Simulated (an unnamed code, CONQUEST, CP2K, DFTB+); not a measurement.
# Rb2S3 (Cmc2_1) (80 atoms) in CP2K, part 2 of 2

Wanted: CP2K inputs and outputs for Rb2S3 (Cmc2_1) (80 atoms), checked against a plane-wave reference.

Program: CP2K 2026.2; the method stands at each step. Banners, paths, timers and routine set-up lines are dropped from the logs unmarked, and long logs keep their key lines alone; longer cuts are marked.

So far. Step 3 (PBE, DZVP-MOLOPT-SR, 210/60 Ry, diagonalisation): Against the first run (3.2 %), the force difference from the reference is 3.2 %: the change moves forces by 5.4 meV/Å r.m.s., so most of the difference comes from elsewhere.

### Step 4. PBE, SZV-MOLOPT-SR, 600/60 Ry, diagonalisation

Method: Kohn-Sham DFT, PBE, GTH-PBE pseudopotentials, Gaussian and plane waves, SZV-MOLOPT-SR-GTH, diagonalisation.

Input file input.inp:

```
&GLOBAL
  PROJECT cell
  RUN_TYPE ENERGY_FORCE
  PRINT_LEVEL LOW
&END GLOBAL
&FORCE_EVAL
  METHOD QS
  STRESS_TENSOR ANALYTICAL
  &DFT
    BASIS_SET_FILE_NAME BASIS_MOLOPT
    POTENTIAL_FILE_NAME GTH_POTENTIALS
    &MGRID
      CUTOFF 600
      REL_CUTOFF 60
      NGRIDS 5
    &END MGRID
    &QS
      EPS_DEFAULT 1.0E-12
    &END QS
    &SCF
      SCF_GUESS ATOMIC
      EPS_SCF 1.0E-06
      MAX_SCF 200
      ADDED_MOS 40
      &DIAGONALIZATION
        ALGORITHM STANDARD
      &END DIAGONALIZATION
      &SMEAR ON
        METHOD FERMI_DIRAC
        ELECTRONIC_TEMPERATURE [K] 580
      &END SMEAR
      &MIXING
        METHOD BROYDEN_MIXING
        ALPHA 0.15
        NBROYDEN 8
      &END MIXING
      &PRINT
        &RESTART OFF
        &END RESTART
      &END PRINT
    &END SCF
    &XC
      &XC_FUNCTIONAL PBE
      &END XC_FUNCTIONAL
    &END XC
    &PRINT
      &MULLIKEN ON
      &END MULLIKEN
      &HIRSHFELD ON
        SHAPE_FUNCTION DENSITY
      &END HIRSHFELD
      &MO ON
        EIGENVALUES T
        OCCUPATION_NUMBERS T
        MO_INDEX_RANGE 277 300
        &EACH
          QS_SCF 0
        &END EACH
        ADD_LAST NUMERIC
      &END MO
    &END PRINT
  &END DFT
  &SUBSYS
    &CELL
      A 15.02600 0.00000 0.00000
      B 0.00000 10.37500 0.00000
      C 0.00000 0.00000 15.53800
    &END CELL
    &TOPOLOGY
      COORD_FILE_NAME structure.xyz
      COORD_FILE_FORMAT XYZ
    &END TOPOLOGY
    &KIND Rb
      BASIS_SET SZV-MOLOPT-SR-GTH-q9
      POTENTIAL GTH-PBE-q9
    &END KIND
    &KIND S
      BASIS_SET SZV-MOLOPT-SR-GTH-q6
      POTENTIAL GTH-PBE-q6
    &END KIND
  &END SUBSYS
  &PRINT
    &FORCES ON
    &END FORCES
    &STRESS_TENSOR ON
    &END STRESS_TENSOR
  &END PRINT
&END FORCE_EVAL
```

Input file structure.xyz:

```xyz
80

Rb 3.83734 9.64232 2.49494
Rb 3.78715 0.86154 6.42294
Rb 0.04688 4.50182 2.47241
Rb 0.02690 5.86841 6.28932
Rb 3.81886 4.18891 0.26554
Rb 3.73907 6.37699 4.18873
Rb 15.02149 9.36925 0.40461
Rb 14.95808 0.95326 4.20272
S 1.68997 1.56870 1.13971
S 5.80905 8.85319 5.11542
S 1.58404 8.64870 4.91576
S 5.88298 1.60605 1.12573
S 5.42003 6.78307 1.21616
S 2.21153 3.51235 5.16172
S 5.54940 3.68043 5.03789
S 2.04985 6.87821 1.07647
S 3.85612 7.39520 0.00730
S 3.78595 3.06405 3.79516
S 0.13268 2.08548 0.00746
S 0.20706 8.18338 3.81598
[... 56 atom lines left out ...]
S 11.19858 7.28678 7.92050
S 11.37633 3.07764 11.60797
S 7.48220 2.21869 7.71866
S 7.58482 8.23018 11.69312
```

The run is started by

```
$ OMP_NUM_THREADS=1 cp2k.psmp -i input.inp > output.txt
```

Numbers of over 12 decimals in the logs are rounded to 6 here.

Output:

```text
CP2K| version string:                                       CP2K version 2026.2
 CP2K| Input file name                                                 input.inp
 GLOBAL| Basis set file name                                        BASIS_MOLOPT
 GLOBAL| Potential file name                                      GTH_POTENTIALS
 GLOBAL| Run type                                                   ENERGY_FORCE
 GLOBAL| Total number of message passing processes                             1
 GLOBAL| Number of threads for this process                                    1
 TOTAL NUMBERS AND MAXIMUM NUMBERS
  Total number of            - Atomic kinds:                                   2
                             - Atoms:                                         80
[... lines left out ...]
                        Smear method:                                FERMI_DIRAC
[... lines left out ...]
 Number of electrons:                                                        576
[... lines left out ...]
  Step     Update method    Convergence         Total energy    Change
[... lines left out ...]
  *** SCF run converged in    24 steps ***
[... lines left out ...]
  Fermi energy:                                                 0.290570
  Total energy:                                             -1253.047921
  Total energy (extrapolated to T->0):                      -1253.047894
[... lines left out ...]
 MO| E(Fermi):            0.290570 a.u.          7.906799 eV
[... lines left out ...]
 !-----------------------------------------------------------------------------!
 !-----------------------------------------------------------------------------!
                           Hirshfeld Charges
  #Atom  Element  Kind  Ref Charge     Population                    Net charge
      1       Rb     1       9.000          8.606                         0.394
      2       Rb     1       9.000          8.613                         0.387
      3       Rb     1       9.000          8.630                         0.370
[...]
79       S      2       6.000          6.079                        -0.079
     80       S      2       6.000          6.090                        -0.090
  Total Charge                                                            0.001
 !-----------------------------------------------------------------------------!
 ENERGY| Total FORCE_EVAL ( QS ) energy [hartree]          -1253.047913
 FORCES| Atomic forces [hartree/bohr]
 FORCES|   Atom     x               y               z               |f|
 FORCES|      1 -1.40176480E-03  1.21567624E-02  1.92658257E-03   1.23880401E-02
 FORCES|      2 -3.16809299E-03 -1.55277233E-02 -5.79697582E-03   1.68745943E-02
 FORCES|      3 -7.78612509E-04  4.09905950E-03  4.17246793E-03   5.90067918E-03
[...]
FORCES|     79  3.89238214E-03  1.59168376E-03 -1.92754943E-02   1.97288818E-02
 FORCES|     80 -1.76936529E-02 -1.85265623E-02 -4.30607151E-02   5.01051300E-02
 FORCES| Sum    -9.50482312E-05  7.88341997E-05  1.15106297E-04
 FORCES| Total atomic force                                       1.68814860E-04
 STRESS| Analytical stress tensor [bar]
 STRESS|                        x                   y                   z
 STRESS|      x        7.65778293161E+04   1.13415775543E+03   8.89529874474E+03
 STRESS|      y        1.13415775543E+03   4.19736543827E+04  -2.91843965159E+02
 STRESS|      z        8.89529874474E+03  -2.91843965159E+02   4.81630163268E+04
 STRESS| 1/3 Trace                                             5.55715000085E+04
```

Against the reference:

```yaml
r_m_s_force_component: 1.424 eV/Å
r_m_s_difference_of_force_components: 870 meV/Å
longest_difference_of_force_vectors: 4967 meV/Å
force_difference_over_r_m_s_force: 116.2 %
slope_of_forces_against_the_reference_s: 1.635
correlation_of_force_components: 0.859
spacing_of_highest_filled_and_lowest_empty_level: 0.7196 eV
gap_difference: -0.4143 eV
pressure: 5.557 GPa
pressure_difference: 4.301 GPa
```

This is a coarse setting, run to see what it loses.

Against the first run (3.2 %), the force difference from the reference is 116 %, with 352 basis functions against 1072: the smaller basis costs accuracy.

The difference per atom is largest on S (1.7 eV/Å on average, against 0.49 on Rb).

### Step 5. Side by side

Differences are against the plane-wave reference, forces as r.m.s. over components; share is that over the reference's r.m.s. force, slope the least-squares factor from reference forces to these. Total energies of different programs have different zeros and aren't compared.

```
                                                          run  Δ force, r.m.s. (meV/Å)  share (%)  slope  Δ pressure (GPa)  Δ gap (eV)  cores  CPU time  memory (GiB)
                                                    reference                        -          -      -                 -           -      4      84 s           2.7
         CP2K PBE, DZVP-MOLOPT-SR, 600/60 Ry, diagonalisation                     23.7       3.17  1.018            0.0729     -0.0696      2         -             -
CP2K PBE, DZVP-MOLOPT-SR, 210/60 Ry, diagonalisation (coarse)                     24.1       3.22  1.018            0.0779     -0.0696      2         -             -
 CP2K PBE, SZV-MOLOPT-SR, 600/60 Ry, diagonalisation (coarse)                      870        116  1.635              4.30      -0.414      1         -             -
```

Rows marked coarse were listed beforehand as settings not expected to be converged; some can still land near the reference.

CPU time is summed over cores on a shared host, where runs went side by side, so it is rough. Memory under MPI is the largest rank's times the ranks.

Mean charges by element (e), by run and scheme:

```
                                                 run     scheme     Rb      S
                                           reference     Löwdin  +0.75  -0.40
CP2K PBE, DZVP-MOLOPT-SR, 600/60 Ry, diagonalisation   Mulliken  +0.32  -0.21
CP2K PBE, DZVP-MOLOPT-SR, 600/60 Ry, diagonalisation  Hirshfeld  +0.24  -0.16
```

The reference's Löwdin charges lack the electrons that the projection spills, 0.062 e an atom on average.

Within one program, basis, potentials and functional, energies share a zero. Each run against its twin at the usual cutoff or grid and solver:

| run | twin | Δ energy (meV/atom) | Δ force, r.m.s. (meV/Å) |
| --- | --- | --- | --- |
| CP2K PBE, DZVP-MOLOPT-SR, 210/60 Ry, diagonalisation | DZVP-MOLOPT-SR, 600/60 Ry, diagonalisation | -0.238 | 5.43 |

Further runs of this program without a result: CP2K GFN1-xTB, diagonalisation (not converged).

### Step 6. What came out

| Property | Result |
| --- | --- |
| nearest in forces | a tie at 3.2 % of 2 runs: CP2K PBE, DZVP-MOLOPT-SR, 600/60 Ry, diagonalisation; CP2K PBE, DZVP-MOLOPT-SR, 210/60 Ry, diagonalisation (coarse) |

What this shows: The PBE run in local orbitals, coarse settings apart, differs by 3.2 % (CP2K PBE, DZVP-MOLOPT-SR, 600/60 Ry, diagonalisation); basis, grid and potentials can all enter. Runs with settings chosen to be coarse differ by 3.2 % (CP2K PBE, DZVP-MOLOPT-SR, 210/60 Ry, diagonalisation) to 116 % (CP2K PBE, SZV-MOLOPT-SR, 600/60 Ry, diagonalisation), their programs' other errors included. At the same functional, gaps differ from the reference's 1.13 eV by between -0.41 and -0.07 eV. These are spacings on the run's k-points, which needn't hold the band edges. In pressure, CP2K PBE, SZV-MOLOPT-SR, 600/60 Ry, diagonalisation misses by +4.3 GPa, at the same functional. Charges hang on scheme and program or settings: among these rows the mean for Rb runs from +0.24 to +0.75 e. The electronic-structure runs sample only Γ, in a cell whose shortest periodic width is 10 Å.

[Also dropped from logs without a mark: logging warnings of Python, and SIESTA's first energy breakdown and zero terms.]

[Logs are printed without paths, hosts, clocks, repeated set-up lines and the standing remarks that a program may print on its own settings, such as how far it seeks lower states.]

[Hosts, paths, dates, database ids (printed as entryN), source tags and the programs' standing remarks are cut or masked in the printed files.]
